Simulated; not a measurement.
## HfN (F-43m): vibrational entropy S against temperature, fitted and tested on a withheld row

System: HfN (F-43m), 1 Hf and 1 N in the cell. Cell as run: a = 3.441, b = 3.441, c = 3.441 Å, angles 60.0, 60.0, 60.0°, 2 atoms. From the study “HfN (F-43m): phonons and vibrational spectra”.

Method: DFT PBEsol, scalar-relativistic, plane waves, PAW. Settings shared by all rows: cutoff 420 eV, 16×16×16 k-mesh, 4×4×4 q-mesh, Methfessel-Paxton occupations, smearing width 0.15 eV. The phonon runs are without spin polarisation, although the cell has an odd electron count. Spin-orbit coupling is left out, which can matter for the heavy elements here. These are harmonic frequencies at zero temperature: anharmonic shifts, linewidths and thermal expansion are left out.

Harmonic thermodynamic functions per atom, from the density of states. Interpolated from a 4×4×4 q mesh.

Computed values, one withheld:

| temperature (K) | vibrational entropy S (J/mol-atom/K) |
| --- | --- |
| 0 | 0.00 |
| 50 | 2.66 |
| 100 | 8.10 |
| 200 | 16.98 |
| 300 | 24.22 |
| 400 | 30.18 |
| 500 | ? |
| 600 | 39.33 |
| 700 | 42.96 |
| 800 | 46.15 |
| 900 | 48.99 |
| 1000 | 51.54 |

Choose a law, fit it, and give the withheld vibrational entropy S (temperature = 500 K).

**Law.** At high temperature the harmonic entropy is S = 3R [ln(T/θ₀) + 1] + b/T², with kθ₀ the geometric mean of ħω, so S − 3R ln T is a straight line in 1/T² (3R = 24.943 J/(mol K), T in K). Only rows from 300 K up are used. In symbols, S − 3R ln T = c0 + c1 (10⁴/T²), with vibrational entropy S in J/mol-atom/K.

**Fit.** Least squares on 7 rows: the means are 0.0371096 for 10⁴/T² and -120.004 for S − 3R ln T; the sums about the means are Sxx = 0.00829651 and Sxy = 0.222635. So c1 = Sxy/Sxx = 26.8348 and c0 = -120.004 − c1 × 0.0371096 = -121.

| temperature (K) | 10⁴/T² | S − 3R ln T | computed | fit | computed − fit |
| --- | --- | --- | --- | --- | --- |
| 300 | 0.11111 | -118.0517 | 24.22 | 24.253 | -0.033 |
| 400 | 0.0625 | -119.2675 | 30.18 | 30.125 | 0.055 |
| 600 | 0.027778 | -120.2312 | 39.33 | 39.307 | 0.023 |
| 700 | 0.020408 | -120.4462 | 42.96 | 42.954 | 0.006 |
| 800 | 0.015625 | -120.5869 | 46.15 | 46.156 | -0.006 |
| 900 | 0.012346 | -120.6849 | 48.99 | 49.006 | -0.016 |
| 1000 | 0.01 | -120.7629 | 51.54 | 51.571 | -0.031 |

The intercept is 3R (1 − ln θ₀), so θ₀ = exp(1 − c0/3R) = 348 K, or 242 cm⁻¹.

**Prediction.** At temperature = 500 K, 10⁴/T² = 0.04, the fit gives S − 3R ln T = -119.9266, so the law predicts 35.087 J/mol-atom/K. The computed value is 35.13 J/mol-atom/K, 0.043 above the prediction (0.1 % of it). The row lies between fitted rows, so this is an interpolation.

Cost of the run (DFPT phonons, PBEsol, HfN, 2 atoms, k-mesh 16×16×16, cutoff 420 eV, q-mesh 4×4×4): 12 min of wall time on 4 threads of Arm Neoverse V2, shared host.

[Hosts, paths, dates, database ids (printed as entryN), source tags and the programs' standing remarks are cut or masked in the printed files.]
